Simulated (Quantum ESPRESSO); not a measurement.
# ZnS (Wurtzite-2H): functionals and potentials for phonons, part 3 of 5

Wanted: the same phonon run on ZnS (Wurtzite-2H) at several levels.

Quantum ESPRESSO 7.5; DFT LDA, scalar-relativistic, plane waves, PseudoDojo norm-conserving pseudopotentials.

So far, highest mode moved by the LO-TO term (cm⁻¹): step 7 (the LO-TO splitting (1 0 0)) 346.

The database entry behind the starting cell has ideal inner coordinates that were not refined, so it need not match the best structure at ambient conditions.

## (8) Modes along a direction of q (0 0 1)

dynmat.in reads:

```
&INPUT
  fildyn = 'g.dyn'
  asr    = 'crystal'
  fileig = 'dynmat.eig'
  q(1)   = 0.0
  q(2)   = 0.0
  q(3)   = 1.0
/
```

The run is started by

```
> dynmat.x -in dynmat.in > dynmat.out
```

Output:

```text
[banners, grids, parts of the stress and lines that vanish by symmetry left out]
[banner, memory and clock lines left out]
Program DYNMAT v.7.5

     Reading Dynamical Matrix from file g.dyn
     ...Force constants read
     ...epsilon and Z* read
     Acoustic Sum Rule: || Z*(ASR) - Z*(orig)|| =    1.138273E-01
     Acoustic Sum Rule: ||dyn(ASR) - dyn(orig)||=    5.764576E-05

     Polarizability (A^3 units)
     multiply by 0.356329 for Clausius-Mossotti correction
        32.293516   -0.000000    0.000000
         0.000000   32.293516    0.000000
         0.000000    0.000000   31.654130

     IR activities are in (D/A)^2/amu units

# mode   [cm-1]    [THz]      IR
    1     -0.00   -0.0000    0.0000
    2      0.00    0.0000    0.0000
[...]
11    348.01   10.4331    8.2175
   12    348.48   10.4472    0.0000

[end of the log left out, with the tail of the file of modes that dynmat.x writes under the same name]
```

Elapsed: 0.46 s, on 1 thread of Arm Neoverse V1, shared host.

Read from the output:

```yaml
highest_mode_moved_by_the_lo_to_term: 348.0 cm⁻¹
```

Zone-centre frequencies as printed; negative means imaginary. Modes:

| mode | frequency (cm⁻¹) |
| --- | --- |
| 1 | 0 |
| 2 | 0 |
| 3 | 0 |
| 4 | 68.13 |
| 5 | 68.13 |
| 6 | 198.7 |
| 7 | 293.7 |
| 8 | 293.7 |
| 9 | 298.8 |
| 10 | 298.8 |
| 11 | 348 |
| 12 | 348.5 |

The field moves one mode, from 290 to 348 cm⁻¹; the others stay.

## (9) The LO-TO splitting (1 1 1)

dynmat.in reads:

```
&INPUT
  fildyn = 'g.dyn'
  asr    = 'crystal'
  fileig = 'dynmat.eig'
  q(1)   = 1.0
  q(2)   = 1.0
  q(3)   = 1.0
/
```

The run is started by

```
> dynmat.x -in dynmat.in > dynmat.out
```

Output:

```text
[banners, grids, parts of the stress and lines that vanish by symmetry left out]
[banner, memory and clock lines left out]
Program DYNMAT v.7.5

     Reading Dynamical Matrix from file g.dyn
     ...Force constants read
     ...epsilon and Z* read
     Acoustic Sum Rule: || Z*(ASR) - Z*(orig)|| =    1.138273E-01
     Acoustic Sum Rule: ||dyn(ASR) - dyn(orig)||=    5.764576E-05

     Polarizability (A^3 units)
     multiply by 0.356329 for Clausius-Mossotti correction
        32.293516   -0.000000    0.000000
         0.000000   32.293516    0.000000
         0.000000    0.000000   31.654130

     IR activities are in (D/A)^2/amu units

# mode   [cm-1]    [THz]      IR
    1     -0.00   -0.0000    0.0000
    2     -0.00   -0.0000    0.0000
[...]
11    346.98   10.4021    7.8086
   12    348.48   10.4472    0.0000

[end of the log left out, with the tail of the file of modes that dynmat.x writes under the same name]
```

Elapsed: 0.46 s, on 1 thread.

Read from the output:

* highest mode moved by the LO-TO term: 347.0 cm⁻¹

Zone-centre frequencies as printed; negative means imaginary. Modes:

| mode | frequency (cm⁻¹) |
| --- | --- |
| 1 | 0 |
| 2 | 0 |
| 3 | 0 |
| 4 | 68.13 |
| 5 | 68.13 |
| 6 | 198.7 |
| 7 | 291.1 |
| 8 | 293.7 |
| 9 | 298.8 |
| 10 | 298.8 |
| 11 | 347 |
| 12 | 348.5 |

The field moves 2 modes; the highest of them now lies at 347 cm⁻¹, where the highest that moved away lay at 294.

## (10) Relaxing the cell and atoms, PBE, PseudoDojo NC

Each level has its own equilibrium cell, and frequencies belong to that cell.

The potential files change with the level, under the same file names as before.

This step: DFT PBE, scalar-relativistic, plane waves, PseudoDojo norm-conserving pseudopotentials (Quantum ESPRESSO 7.5).

relax.in reads:

```
&CONTROL
  calculation   = 'vc-relax'
  prefix        = 'x'
  outdir        = './tmp'
  pseudo_dir    = './pseudo'
  tprnfor       = .true.
  tstress       = .true.
  forc_conv_thr = 2.0d-05
  etot_conv_thr = 1.0d-07
  nstep         = 40
/
&SYSTEM
  ibrav       = 4
  celldm(1)   = 7.06651802
  celldm(3)   = 1.64272903
  nat         = 4
  ntyp        = 2
  ecutwfc     = 101
  occupations = 'fixed'
  nbnd        = 28
/
&ELECTRONS
  conv_thr         = 1.0d-11
  mixing_beta      = 0.7
  electron_maxstep = 100
/
&IONS
/
&CELL
  press_conv_thr = 0.2
/
ATOMIC_SPECIES
 Zn     65.3800  Zn.upf
 S      32.0600  S.upf
ATOMIC_POSITIONS crystal
 Zn     0.333333333   0.666666667   0.000578261
 Zn     0.666666667   0.333333333   0.500578261
 S      0.333333333   0.666666667   0.374421739
 S      0.666666667   0.333333333   0.874421739
K_POINTS automatic
 6 6 4 0 0 0
```

The run is started by

```
> OMP_NUM_THREADS=1 mpirun -n 4 pw.x -nk 4 -in relax.in > relax.out
```

Output:

```text
[banners, grids, parts of the stress and lines that vanish by symmetry left out]
[banner, memory and clock lines left out]
Program PWSCF v.7.5

[...]
kinetic-energy cutoff     =     101.0000  Ry
     charge density cutoff     =     404.0000  Ry
     scf convergence threshold =      1.0E-11
[...]
energy convergence thresh.=      1.0E-07
     force convergence thresh. =      2.0E-05
     press convergence thresh. =      2.0E-01
     Exchange-correlation= PBE
                           (   1   4   3   4   0   0   0)
[...]
12 Sym. Ops. (no inversion) found ( 6 have fractional translation)
[...]
number of k points=    21
[...]
End of self-consistent calculation
[...]
highest occupied, lowest unoccupied level (ev):     8.2111   10.6567
!    total energy              =    -880.41172516 Ry
[...]
convergence has been achieved in  11 iterations
[...]
press convergence thresh. =      2.0E-01
     Exchange-correlation= PBE
                           (   1   4   3   4   0   0   0)
[...]
12 Sym. Ops. (no inversion) found ( 6 have fractional translation)
[...]
number of k points=    21
[...]
End of self-consistent calculation
[...]
highest occupied, lowest unoccupied level (ev):     6.9555    9.0254
!    total energy              =    -880.42138598 Ry
[...]
convergence has been achieved in  11 iterations
[...]
atom    1 type  1   force =    -0.00000000    0.00000000    0.00001369
     atom    2 type  1   force =     0.00000000   -0.00000000    0.00001369
     atom    3 type  2   force =    -0.00000000    0.00000000   -0.00001369
     atom    4 type  2   force =    -0.00000000    0.00000000   -0.00001369
     Total force =     0.000027     Total SCF correction =     0.000001
[...]
total   stress  (Ry/bohr**3)                   (kbar)     P=        0.02
[...]
XML data file, charge density, pseudopotentials, collected wavefunctions
```

The job ended after 4 min (4 MPI ranks; 16 min of CPU time).

Step by step:

| step | energy less that of the first step (eV) | largest force (eV/Å) | pressure (GPa) | volume (Å³) |
| --- | --- | --- | --- | --- |
| 1 | 0.0000 | 0.0075 | 6.92 | 74.39 |
| 2 | -0.0876 | 0.0026 | 3.75 | 77.04 |
| 3 | -0.1291 | 0.0100 | 0.79 | 80.04 |
| 4 | -0.1313 | 0.0100 | 0.06 | 80.88 |
| 5 | -0.1313 | 0.0087 | 0.00 | 80.95 |
| 6 | -0.1313 | 0.0065 | -0.02 | 80.98 |
| 7 | -0.1314 | 0.0028 | -0.03 | 80.99 |
| 8 | -0.1314 | 0.0006 | -0.02 | 80.97 |
| 9 | -0.1314 | 0.0007 | -0.01 | 80.96 |
| 10 | -0.1314 | 0.0004 | 0.00 | 80.95 |
| 11 | -0.1314 | 0.0004 | 0.00 | 80.95 |

| conventional cell, symmetrised | before | after | change |
| --- | --- | --- | --- |
| a (Å) | 3.739 | 3.849 | +2.9 % |
| b (Å) | 3.739 | 3.849 | +2.9 % |
| c (Å) | 6.143 | 6.310 | +2.7 % |
| volume (Å³/atom) | 18.60 | 20.24 | +8.8 % |

The relaxed structure:

```xyz
4
Lattice="3.8488 0.0000 0.0000 -1.9244 3.3331 0.0000 0.0000 0.0000 6.3104" Properties=species:S:1:pos:R:3 pbc="T T T"
Zn    0.0000    2.2221    0.0015
Zn    1.9244    1.1110    3.1567
S     0.0000    2.2221    2.3649
S     1.9244    1.1110    5.5201
```

This step gave:

```yaml
volume_per_atom: 20.24 Å³
pressure: 0.002 GPa
gap_on_the_k_mesh: 2.070 eV
```

The volume changes by +8.8 % from the cell with which this run began.

## (11) Self-consistent run for the response, PBE, PseudoDojo NC

scf.in reads:

```
&CONTROL
  calculation = 'scf'
  prefix      = 'x'
  outdir      = './tmp'
  pseudo_dir  = './pseudo'
  tprnfor     = .true.
  tstress     = .true.
/
&SYSTEM
  ibrav       = 4
  celldm(1)   = 7.27313835
  celldm(3)   = 1.63958835
  nat         = 4
  ntyp        = 2
  ecutwfc     = 84.0
  occupations = 'fixed'
  nbnd        = 28
/
&ELECTRONS
  conv_thr         = 1.0d-12
  mixing_beta      = 0.7
  electron_maxstep = 100
/
ATOMIC_SPECIES
 Zn     65.3800  Zn.upf
 S      32.0600  S.upf
ATOMIC_POSITIONS crystal
 Zn     0.333333333   0.666666667   0.000239388
 Zn     0.666666667   0.333333333   0.500239388
 S      0.333333333   0.666666667   0.374760612
 S      0.666666667   0.333333333   0.874760612
K_POINTS automatic
 6 6 4 0 0 0
```

The run is started by

```
> OMP_NUM_THREADS=1 mpirun -n 4 pw.x -nk 4 -in scf.in > scf.out
```

Output:

```text
[banners, grids, parts of the stress and lines that vanish by symmetry left out]
[banner, memory and clock lines left out]
Program PWSCF v.7.5

[...]
kinetic-energy cutoff     =      84.0000  Ry
     charge density cutoff     =     336.0000  Ry
     scf convergence threshold =      1.0E-12
[...]
Exchange-correlation= PBE
                           (   1   4   3   4   0   0   0)
[...]
12 Sym. Ops. (no inversion) found ( 6 have fractional translation)
[...]
number of k points=    21
[...]
End of self-consistent calculation
[...]
highest occupied, lowest unoccupied level (ev):     6.9555    9.0254
!    total energy              =    -880.42135459 Ry
[...]
convergence has been achieved in  11 iterations
[...]
atom    1 type  1   force =     0.00000000    0.00000000    0.00001348
     atom    2 type  1   force =    -0.00000000    0.00000000    0.00001348
     atom    3 type  2   force =     0.00000000    0.00000000   -0.00001348
     atom    4 type  2   force =     0.00000000    0.00000000   -0.00001348
     Total force =     0.000027     Total SCF correction =     0.000000
[...]
total   stress  (Ry/bohr**3)                   (kbar)     P=        0.01
[...]
XML data file, charge density, pseudopotentials, collected wavefunctions
```

The job ended after 28 s (4 MPI ranks; 1.9 min of CPU time).

Numbers from this step:

* pressure: 3.33e-4 GPa

## (12) Linear response at Γ, PBE, PseudoDojo NC

It starts from a fresh copy of the ground state of step 11.

ph.in reads:

```
phonons
&INPUTPH
  prefix = 'x'
  outdir = './tmp'
  fildyn = 'g.dyn'
  tr2_ph = 1.0d-18
  epsil  = .true.
/
0.000000000000 0.000000000000 0.000000000000
```

The run is started by

```
> OMP_NUM_THREADS=1 mpirun -n 4 ph.x -nk 4 -in ph.in > ph.out
```

Output:

```text
[banners, grids, parts of the stress and lines that vanish by symmetry left out]
[banner, memory and clock lines left out]
Program PHONON v.7.5

[...]
Exchange-correlation= PBE
                           (   1   4   3   4   0   0   0)
[...]
kinetic-energy cut-off    =      84.0000  Ry
     charge density cut-off    =     336.0000  Ry
     convergence threshold     =      1.0E-18
[...]
Exchange-correlation= PBE
                           (   1   4   3   4   0   0   0)
[...]
q = (   0.0000000   0.0000000   0.0000000 )
     13 Sym.Ops. (with q -> -q+G )
     G cutoff =  450.2184  (  56853 G-vectors)     FFT grid: ( 45, 45, 72)
     number of k points=    21
[...]
Mode symmetry, C_6v (6mm)  point group:
[...]
Dielectric constant
[...]
End of electric fields calculation
          Dielectric constant in cartesian axis
          (       6.158678273       0.000000000       0.000000000 )
[...]
freq (    2) =       0.108275 [THz] =       3.611675 [cm-1]
     freq (    3) =       0.190042 [THz] =       6.339122 [cm-1]
     freq (    4) =       2.083818 [THz] =      69.508695 [cm-1]
     freq (    5) =       2.083818 [THz] =      69.508695 [cm-1]
     freq (    6) =       5.614475 [THz] =     187.278743 [cm-1]
     freq (    7) =       7.688331 [THz] =     256.455128 [cm-1]
     freq (    8) =       7.852382 [THz] =     261.927264 [cm-1]
     freq (    9) =       7.852382 [THz] =     261.927264 [cm-1]
     freq (   10) =       7.997636 [THz] =     266.772414 [cm-1]
     freq (   11) =       7.997636 [THz] =     266.772414 [cm-1]
     freq (   12) =       9.594658 [THz] =     320.043346 [cm-1]
[...]
Mode symmetry, C_6v (6mm)  point group:
     freq (   1-   2) =          3.6  [cm-1]   --> E_1             I+R
     freq (   3-   3) =          6.3  [cm-1]   --> A_1             I+R
     freq (   4-   5) =         69.5  [cm-1]   --> E_2             R
     freq (   6-   6) =        187.3  [cm-1]   --> B_1
     freq (   7-   7) =        256.5  [cm-1]   --> A_1             I+R
     freq (   8-   9) =        261.9  [cm-1]   --> E_1             I+R
     freq (  10-  11) =        266.8  [cm-1]   --> E_2             R
     freq (  12-  12) =        320.0  [cm-1]   --> B_1
```

Wall time 26 min (4 MPI ranks); 1.7 h of CPU time.

Read from the output:

```
miss of the charge sum rule                                       : 0.1196 e
largest acoustic frequency at the zone centre before the sum rule : 6.34 cm⁻¹
highest optical zone-centre mode (no LO-TO term)                  : 320.0 cm⁻¹
lowest optical zone-centre mode                                   : 69.51 cm⁻¹
mean high-frequency dielectric constant                           : 6.138
largest Born charge in size (third of the trace)                  : 2.057 e
```

Born charge (rows field, columns displacement), before the sum rule (e), principal values of the symmetric part by kind of site:

| atom | atoms with these values | low | middle | high | mean |
| --- | --- | --- | --- | --- | --- |
| Zn1 | 2 | 1.98 | 1.98 | 2.08 | 2.01 |
| S3 | 2 | -2.09 | -2.04 | -2.04 | -2.06 |

In full for S3:

```
-2.04  0.00  0.00
 0.00 -2.04  0.00
 0.00  0.00 -2.09
```

The acoustic modes at Γ come out as far as 6.3 cm⁻¹ from zero, where they should vanish, a small numerical error; the Born charges miss their sum rule by 0.12 e, too much: mesh or cutoff is short for the field response.

## (13) Modes with the sum rule, PBE, PseudoDojo NC

dynmat.in reads:

```
&INPUT
  fildyn = 'g.dyn'
  asr    = 'crystal'
  fileig = 'dynmat.eig'
  lperm  = .true.
/
```

The run is started by

```
> dynmat.x -in dynmat.in > dynmat.out
```

Output:

```text
[banners, grids, parts of the stress and lines that vanish by symmetry left out]
[banner, memory and clock lines left out]
Program DYNMAT v.7.5

     Reading Dynamical Matrix from file g.dyn
     ...Force constants read
     ...epsilon and Z* read
     Acoustic Sum Rule: || Z*(ASR) - Z*(orig)|| =    8.496121E-02
     Acoustic Sum Rule: ||dyn(ASR) - dyn(orig)||=    3.003297E-04
     A direction for q was not specified:TO-LO splitting will be absent

     Polarizability (A^3 units)
     multiply by 0.368631 for Clausius-Mossotti correction
        33.232496    0.000000    0.000000
         0.000000   33.232496   -0.000000
[...]
IR activities are in (D/A)^2/amu units

# mode   [cm-1]    [THz]      IR
    1     -0.00   -0.0000    0.0000
    2      0.00    0.0000    0.0000
[...]
11    266.77    7.9976    0.0000
   12    320.04    9.5947    0.0000

Electronic dielectric permittivity tensor (relative, adimensional)
[...]
... with zone-center polar mode contributions
[...]
-0.000000    9.486164   -0.000000
         0.000000   -0.000000    9.837574

[end of the log left out, with the tail of the file of modes that dynmat.x writes under the same name]
```

Run time: 0.47 s. Hardware: 1 thread.

Numbers from this step:

| Property | Result |
| --- | --- |
| mean static dielectric constant | 9.603 |

Unit eigenvectors of the mass-weighted matrix after the sum rule; no LO-TO term. The modes at Γ (shares of kinetic energy by element, %):

| mode | frequency (cm⁻¹) | symmetry | Zn % | S % |
| --- | --- | --- | --- | --- |
| 1 | 0.0 | acoustic | 67 | 33 |
| 2 | 0.0 | acoustic | 67 | 33 |
| 3 | 0.0 | acoustic | 67 | 33 |
| 4 | 69.5 | E2 | 76 | 24 |
| 5 | 69.5 | E2 | 76 | 24 |
| 6 | 187.3 | B1 | 97 | 3 |
| 7 | 256.5 | A1 | 33 | 67 |
| 8 | 262.0 | E1 | 33 | 67 |
| 9 | 262.0 | E1 | 33 | 67 |
| 10 | 266.8 | E2 | 24 | 76 |
| 11 | 266.8 | E2 | 24 | 76 |
| 12 | 320.0 | B1 | 3 | 97 |

With PBE and PseudoDojo NC the highest optical mode lies at 320 cm⁻¹, -8.2 % from the first level, in a cell 8.8 % larger.

(Part 3 of 5 ends here.)

[Host names and launcher messages were left out of these logs when they were recorded.]

[Logs are printed without paths, hosts, clocks, repeated set-up lines and the standing remarks that a program may print on its own settings, such as how far it seeks lower states.]

[Hosts, paths, dates, database ids (printed as entryN), source tags and the programs' standing remarks are cut or masked in the printed files.]
